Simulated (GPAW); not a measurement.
## Cost against accuracy in the optics of BaF2 (Frankdicksonite)

Aim: to see which settings the spectrum of BaF2 (Frankdicksonite) depends on, and what each costs.

Program: GPAW 26.7.0. Level of theory: DFT, PBE, plane-wave PAW (GPAW data sets), scalar-relativistic, RPA, optical limit. Results are calculated unless marked as measured.

## 1. Set-up

The structure is cubic, space group Fm-3m (No. 225). The conventional cell has a = 6.200 Å, b = 6.200 Å, c = 6.200 Å, α = 90.00°, β = 90.00°, γ = 90.00°. Ba has 8 F at 2.68 Å nearest. F has 4 Ba at 2.68 Å nearest. Farther neighbours and most contacts between anions are not listed.

Coordinates:

```
Ba F
1.0
     0.00000    3.10005    3.10005
     3.10005    0.00000    3.10005
     3.10005    3.10005    0.00000
Ba F
1 2
Direct
  0.00000 0.00000 0.00000
  0.75000 0.75000 0.75000
  0.25000 0.25000 0.25000
```

## 2. Bands for the response

At the fixed density, many empty bands are solved on the mesh of the response, since the spectrum sums over them.

This step: DFT, PBE, plane-wave PAW (GPAW data sets), scalar-relativistic, bands at fixed density (GPAW 26.7.0).

Input file nscf.py:

```python
from ase.dft.bandgap import bandgap
from gpaw import GPAW, FermiDirac

calc = GPAW('gs.gpw').fixed_density(kpts={'size': (9, 9, 9), 'gamma': True}, nbands=52, convergence={'bands': 46},
                                    occupations=FermiDirac(0.001), txt='nscf.txt')
print('gap (eV)', bandgap(calc, output=None)[0])
print('direct gap (eV)', bandgap(calc, direct=True, output=None)[0])
print('top band over the Fermi level (eV)', min(calc.get_eigenvalues(kpt=k)[45] for k in range(len(calc.get_ibz_k_points()))) - calc.get_fermi_level())
calc.write('full.gpw', mode='all')
```

Run with:

```console
> OMP_NUM_THREADS=1 python nscf.py
```

Numbers of over 12 decimals in the logs are rounded to 6 here.

Output:

```text
Diagonalizing LCAO Hamiltonian
Converting LCAO to pw mode
convergence criteria:
- Maximum integral of absolute [eigenst]ate change: 4e-08 eV^2 / valence electron
maximum number of iterations: 150

SCF iterations
|iter     |      energy | eigst |  dens |
|iter:   1||             | +3.71 |       |
|iter:   2||             | +2.44 |       |
|iter:   3||             | +1.50 |       |
[...]
|iter:  16||             | -7.21 |       |
|iter:  17||             | -7.36 |       |
|iter:  18||             | -7.57c|       |
SCF steps: 18
  __  _  _
 | _ |_)|_||  |
 |__||  | ||/\| - 26.7.0

Versions:
  Python: 3.12.14
  ASE:    3.29.0
  Numpy:  2.5.5
  Scipy:  1.18.1
  Libxc:  7.0.0

Input parameters:
  mode=PW(ecut=550.0),
  convergence={'bands': 46},
  gpts=array([24, 24, 24]),
  kpts=MonkhorstPack(size=(9, 9, 9), gamma=True),
  maxiter=150,
  nbands=52,
  occupations=Occupations(name='fermi-dirac', width=0.001, fixmagmom=False),
  parallel={},
  xc=XC(name='PBE')

--- standard output ---
gap (eV) 6.778602
direct gap (eV) 6.865469
top band over the Fermi level (eV) 35.079457
```

It took 90 s on 1 thread of Arm Neoverse V1, shared host; peak memory 0.22 GiB.

Read-outs, printed or worked out from the files:

* gap on the k-mesh: 6.779 eV
* direct gap on the mesh: 6.865 eV

## 3. Dielectric function, RPA

Transitions between filled and empty bands, summed over the zone, give the optical response, so mesh, band count and broadening shape it.

The induced potential is part of this response.

This step: DFT, PBE, plane-wave PAW (GPAW data sets), scalar-relativistic, RPA, optical limit (GPAW 26.7.0).

Input file df.py:

```python
from gpaw.response.df import DielectricFunction

df = DielectricFunction('full.gpw', frequencies={'type': 'nonlinear', 'domega0': 0.03, 'omega2': 8},
                        ecut=70,
                        eta=0.12,
                        nbands=46,
                        txt='df.txt')
for direction in ['x']:
    df.get_dielectric_function(xc='RPA', direction=direction, filename=f'df_{direction}.csv')
```

Run with:

```console
> OMP_NUM_THREADS=1 python df.py
```

Output:

```text
Using integrator: PointIntegrator
NonLinearFrequencyDescriptor(from 0.000 to 62.602 eV, 493 points)
Nonperiodic BCs:  [False False False]
Using integrator: PointIntegrator
NonLinearFrequencyDescriptor(from 0.000 to 62.602 eV, 493 points)
Nonperiodic BCs:  [False False False]

Calculating chi0 body with:
    Ground state adapter containing:
    Number of spins: 1
    Number of kpoints: 729
    Number of irreducible kpoints: 35
    Number of completely occupied states: 12
    Number of partially occupied states: 12

    Linear response parametrization:
    q_c: [0.0, 0.0, 0.0]
[...]
Calculating chi0 optical extensions with:
    Ground state adapter containing:
    Number of spins: 1
    Number of kpoints: 729
    Number of irreducible kpoints: 35
    Number of completely occupied states: 12
    Number of partially occupied states: 12

    Linear response parametrization:
    Number of frequency points: 493
    Planewave cutoff: 70.0
    Number of bands: 46
    Number of planewaves: 65
    Broadening (eta): 0.12
Integrating chi0 head and wings.

Symmetries of q_c:
    Direct symmetries (Uq -> q): 48
    Indirect symmetries (TUq -> q): 0
In total 48 allowed symmetries.

35 groups of equivalent kpoints. 95.198903% reduction.

Integral kind: spectral function wings
```

Wall time 13 s (1 thread); peak memory 0.32 GiB.

Read-outs, printed or worked out from the files:

```
electronic dielectric constant ε∞, mean over x, y and z (by symmetry where fewer were run) : 2.251
main peak of Im epsilon, first axis                                                        : 9.796 eV
```

The Im ε, E ∥ x has structure finer than the step of the table below, so its rows give means over 0.5 eV, whole bins alone (the curve runs from 0 to 14.0 eV). Peaks (eV: height): 9.82: 3.82, 11.87: 2.48.

Values under the direct gap are tails of Lorentzian lines. The Im ε, E ∥ x by photon energy; means over each step:

photon energy (eV), Im ε, E ∥ x and a bar:
```
      0.5       0.00 
      1.0       0.00 
      1.5       0.00 
      2.0       0.00 
      2.5       0.01 
      3.0       0.01 
      3.5       0.01 
      4.0       0.01 
      4.5       0.01 
      5.0       0.02 
      5.5       0.02 
      6.0       0.03 
      6.5       0.06 #
      7.0       0.22 ##
      7.5       0.45 ####
      8.0       0.79 #######
      8.5       1.01 #########
      9.0       1.60 ##############
      9.5       3.13 ############################
     10.0       3.35 ##############################
     10.5       3.03 ###########################
     11.0       2.05 ##################
     11.5       1.63 ###############
     12.0       2.19 ####################
     12.5       1.34 ############
     13.0       0.60 #####
     13.5       0.38 ###
```

## 4. Scissors of 0.25 eV

The gap is opened by hand; the transitions move up and the static response falls.

df.py, as its differences from that of step 3:

```diff
@@ -6,2 +6,3 @@
                         nbands=46,
+                        eshift=0.25,
                         txt='df.txt')
```

Run with:

```console
> OMP_NUM_THREADS=1 python df.py
```

Output:

```text
Using integrator: PointIntegrator
NonLinearFrequencyDescriptor(from 0.000 to 62.602 eV, 493 points)
Nonperiodic BCs:  [False False False]
Using integrator: PointIntegrator
NonLinearFrequencyDescriptor(from 0.000 to 62.602 eV, 493 points)
Nonperiodic BCs:  [False False False]

Calculating chi0 body with:
    Ground state adapter containing:
    Number of spins: 1
    Number of kpoints: 729
    Number of irreducible kpoints: 35
    Number of completely occupied states: 12
    Number of partially occupied states: 12

    Linear response parametrization:
    q_c: [0.0, 0.0, 0.0]
[...]
Calculating chi0 optical extensions with:
    Ground state adapter containing:
    Number of spins: 1
    Number of kpoints: 729
    Number of irreducible kpoints: 35
    Number of completely occupied states: 12
    Number of partially occupied states: 12

    Linear response parametrization:
    Number of frequency points: 493
    Planewave cutoff: 70.0
    Number of bands: 46
    Number of planewaves: 65
    Broadening (eta): 0.12
Integrating chi0 head and wings.

Symmetries of q_c:
    Direct symmetries (Uq -> q): 48
    Indirect symmetries (TUq -> q): 0
In total 48 allowed symmetries.

35 groups of equivalent kpoints. 95.198903% reduction.

Integral kind: spectral function wings
```

Wall time 13 s (1 thread); peak memory 0.32 GiB.

Numbers from this step:

- electronic dielectric constant ε∞, mean over x, y and z (by symmetry where fewer were run): 2.228
- main peak of Im epsilon, first axis: 10.03 eV

The Im ε has structure finer than the step of the table below, so its rows give means over 0.5 eV, whole bins alone (the curve runs from 0 to 14.0 eV). Peaks (eV: height): base run 9.82: 3.82, 11.87: 2.48; scissors of 0.25 eV 10.03: 3.82, 12.10: 2.46.

The runs together. The Im ε by photon energy; means over each step:

```tsv
photon energy (eV)	base run	scissors of 0.25 eV
0.5	0.00100	9.3e-4
1.0	0.00204	0.00190
1.5	0.00313	0.00291
2.0	0.00432	0.00401
2.5	0.00567	0.00524
3.0	0.00722	0.00665
3.5	0.00908	0.00832
4.0	0.0114	0.0104
4.5	0.0144	0.0129
5.0	0.0184	0.0164
5.5	0.0244	0.0212
6.0	0.0345	0.0288
6.5	0.0602	0.0434
7.0	0.222	0.104
7.5	0.452	0.330
8.0	0.788	0.638
8.5	1.01	0.922
9.0	1.60	1.23
9.5	3.13	2.18
10.0	3.35	3.66
10.5	3.03	3.13
11.0	2.05	2.57
11.5	1.63	1.66
12.0	2.19	2.06
12.5	1.34	1.78
13.0	0.599	0.942
13.5	0.376	0.406
```

ε∞ goes from 2.25 to 2.23 and the main peak goes from 9.80 to 10.0 eV, at about the same cost with the bands' step included (this step alone took 13 s, against 13 s).

## 5. Scissors of 0.5 eV

df.py, as its differences from that of step 4:

```diff
@@ -6,3 +6,3 @@
                         nbands=46,
-                        eshift=0.25,
+                        eshift=0.5,
                         txt='df.txt')
```

Run with:

```console
> OMP_NUM_THREADS=1 python df.py
```

Output:

```text
Using integrator: PointIntegrator
NonLinearFrequencyDescriptor(from 0.000 to 62.602 eV, 493 points)
Nonperiodic BCs:  [False False False]
Using integrator: PointIntegrator
NonLinearFrequencyDescriptor(from 0.000 to 62.602 eV, 493 points)
Nonperiodic BCs:  [False False False]

Calculating chi0 body with:
    Ground state adapter containing:
    Number of spins: 1
    Number of kpoints: 729
    Number of irreducible kpoints: 35
    Number of completely occupied states: 12
    Number of partially occupied states: 12

    Linear response parametrization:
    q_c: [0.0, 0.0, 0.0]
[...]
Calculating chi0 optical extensions with:
    Ground state adapter containing:
    Number of spins: 1
    Number of kpoints: 729
    Number of irreducible kpoints: 35
    Number of completely occupied states: 12
    Number of partially occupied states: 12

    Linear response parametrization:
    Number of frequency points: 493
    Planewave cutoff: 70.0
    Number of bands: 46
    Number of planewaves: 65
    Broadening (eta): 0.12
Integrating chi0 head and wings.

Symmetries of q_c:
    Direct symmetries (Uq -> q): 48
    Indirect symmetries (TUq -> q): 0
In total 48 allowed symmetries.

35 groups of equivalent kpoints. 95.198903% reduction.

Integral kind: spectral function wings
```

Elapsed: 13 s, on 1 thread; peak memory 0.32 GiB.

Read-outs, printed or worked out from the files:

| Quantity | Value |
| --- | --- |
| electronic dielectric constant ε∞, mean over x, y and z (by symmetry where fewer were run) | 2.207 |
| main peak of Im epsilon, first axis | 10.28 eV |

The Im ε has structure finer than the step of the table below, so its rows give means over 0.25 eV, whole bins alone (the curve runs from 0 to 14.0 eV). Peaks (eV: height): base run 9.820: 3.82, 11.866: 2.48; scissors of 0.5 eV 10.306: 3.82, 12.423: 2.44.

The runs together. The Im ε by photon energy; means over each step:

```tsv
photon energy (eV)	base run	scissors of 0.5 eV
0.25	5.0e-4	4.4e-4
0.50	0.00100	8.7e-4
0.75	0.00151	0.00132
1.00	0.00203	0.00177
1.25	0.00257	0.00223
1.50	0.00313	0.00271
1.75	0.00371	0.00321
2.00	0.00432	0.00373
2.25	0.00497	0.00428
2.50	0.00566	0.00486
2.75	0.00640	0.00548
3.00	0.00721	0.00614
3.25	0.00809	0.00686
3.50	0.00906	0.00765
3.75	0.0101	0.00851
4.00	0.0114	0.00946
4.25	0.0127	0.0105
4.50	0.0143	0.0117
4.75	0.0162	0.0131
5.00	0.0183	0.0146
5.25	0.0210	0.0165
5.50	0.0243	0.0187
5.75	0.0285	0.0213
6.00	0.0341	0.0245
6.25	0.0425	0.0288
6.50	0.0574	0.0344
6.75	0.0973	0.0427
7.00	0.203	0.0577
7.25	0.356	0.0977
7.50	0.415	0.202
7.75	0.683	0.358
8.00	0.747	0.415
8.25	0.971	0.684
8.50	0.955	0.748
8.75	1.23	0.971
9.00	1.59	0.957
9.25	2.08	1.23
9.50	3.21	1.59
9.75	3.79	2.08
10.00	3.28	3.21
10.25	3.14	3.79
10.50	3.06	3.29
10.75	2.60	3.14
11.00	2.00	3.06
11.25	1.67	2.60
11.50	1.50	2.01
11.75	2.14	1.67
12.00	2.28	1.51
12.25	1.74	2.14
12.50	1.36	2.28
12.75	0.919	1.74
13.00	0.591	1.36
13.25	0.379	0.921
13.50	0.367	0.591
13.75	0.455	0.379
```

ε∞ goes from 2.25 to 2.21 and the main peak goes from 9.80 to 10.3 eV, at about the same cost with the bands' step included (this step alone took 13 s, against 13 s).

## 6. Scissors of 0.75 eV

df.py, as its differences from that of step 5:

```diff
@@ -6,3 +6,3 @@
                         nbands=46,
-                        eshift=0.5,
+                        eshift=0.75,
                         txt='df.txt')
```

Run with:

```console
> OMP_NUM_THREADS=1 python df.py
```

Output:

```text
Using integrator: PointIntegrator
NonLinearFrequencyDescriptor(from 0.000 to 62.602 eV, 493 points)
Nonperiodic BCs:  [False False False]
Using integrator: PointIntegrator
NonLinearFrequencyDescriptor(from 0.000 to 62.602 eV, 493 points)
Nonperiodic BCs:  [False False False]

Calculating chi0 body with:
    Ground state adapter containing:
    Number of spins: 1
    Number of kpoints: 729
    Number of irreducible kpoints: 35
    Number of completely occupied states: 12
    Number of partially occupied states: 12

    Linear response parametrization:
    q_c: [0.0, 0.0, 0.0]
[...]
Calculating chi0 optical extensions with:
    Ground state adapter containing:
    Number of spins: 1
    Number of kpoints: 729
    Number of irreducible kpoints: 35
    Number of completely occupied states: 12
    Number of partially occupied states: 12

    Linear response parametrization:
    Number of frequency points: 493
    Planewave cutoff: 70.0
    Number of bands: 46
    Number of planewaves: 65
    Broadening (eta): 0.12
Integrating chi0 head and wings.

Symmetries of q_c:
    Direct symmetries (Uq -> q): 48
    Indirect symmetries (TUq -> q): 0
In total 48 allowed symmetries.

35 groups of equivalent kpoints. 95.198903% reduction.

Integral kind: spectral function wings
```

It took 13 s on 1 thread; peak memory 0.32 GiB.

Numbers from this step:

* electronic dielectric constant ε∞, mean over x, y and z (by symmetry where fewer were run): 2.186
* main peak of Im epsilon, first axis: 10.56 eV

The Im ε has structure finer than the step of the table below, so its rows give means over 0.25 eV, whole bins alone (the curve runs from 0 to 14.0 eV). Peaks (eV: height): base run 9.820: 3.82, 11.866: 2.48; scissors of 0.75 eV 10.591: 3.81, 12.668: 2.45.

The runs together. Im ε against photon energy; means over each step:

```tsv
photon energy (eV)	base run	scissors of 0.75 eV
0.25	5.0e-4	4.1e-4
0.50	0.00100	8.2e-4
0.75	0.00151	0.00123
1.00	0.00203	0.00165
1.25	0.00257	0.00208
1.50	0.00313	0.00253
1.75	0.00371	0.00299
2.00	0.00432	0.00348
2.25	0.00497	0.00398
2.50	0.00566	0.00452
2.75	0.00640	0.00509
3.00	0.00721	0.00569
3.25	0.00809	0.00635
3.50	0.00906	0.00706
3.75	0.0101	0.00783
4.00	0.0114	0.00869
4.25	0.0127	0.00963
4.50	0.0143	0.0107
4.75	0.0162	0.0119
5.00	0.0183	0.0132
5.25	0.0210	0.0148
5.50	0.0243	0.0166
5.75	0.0285	0.0188
6.00	0.0341	0.0214
6.25	0.0425	0.0247
6.50	0.0574	0.0289
6.75	0.0973	0.0345
7.00	0.203	0.0429
7.25	0.356	0.0575
7.50	0.415	0.0981
7.75	0.683	0.203
8.00	0.747	0.356
8.25	0.971	0.416
8.50	0.955	0.684
8.75	1.23	0.748
9.00	1.59	0.971
9.25	2.08	0.957
9.50	3.21	1.23
9.75	3.79	1.60
10.00	3.28	2.09
10.25	3.14	3.20
10.50	3.06	3.79
10.75	2.60	3.29
11.00	2.00	3.13
11.25	1.67	3.07
11.50	1.50	2.60
11.75	2.14	2.01
12.00	2.28	1.67
12.25	1.74	1.52
12.50	1.36	2.13
12.75	0.919	2.28
13.00	0.591	1.74
13.25	0.379	1.36
13.50	0.367	0.922
13.75	0.455	0.592
```

ε∞ goes from 2.25 to 2.19 and the main peak goes from 9.80 to 10.6 eV, at about the same cost with the bands' step included (this step alone took 13 s, against 13 s).

[end of part 1 of 2]

[Machine, clock and banner lines and Python warnings are left out of the logs.]

[Logs are printed without paths, hosts, clocks, repeated set-up lines and the standing remarks that a program may print on its own settings, such as how far it seeks lower states.]

[Hosts, paths, dates, database ids (printed as entryN), source tags and the programs' standing remarks are cut or masked in the printed files.]
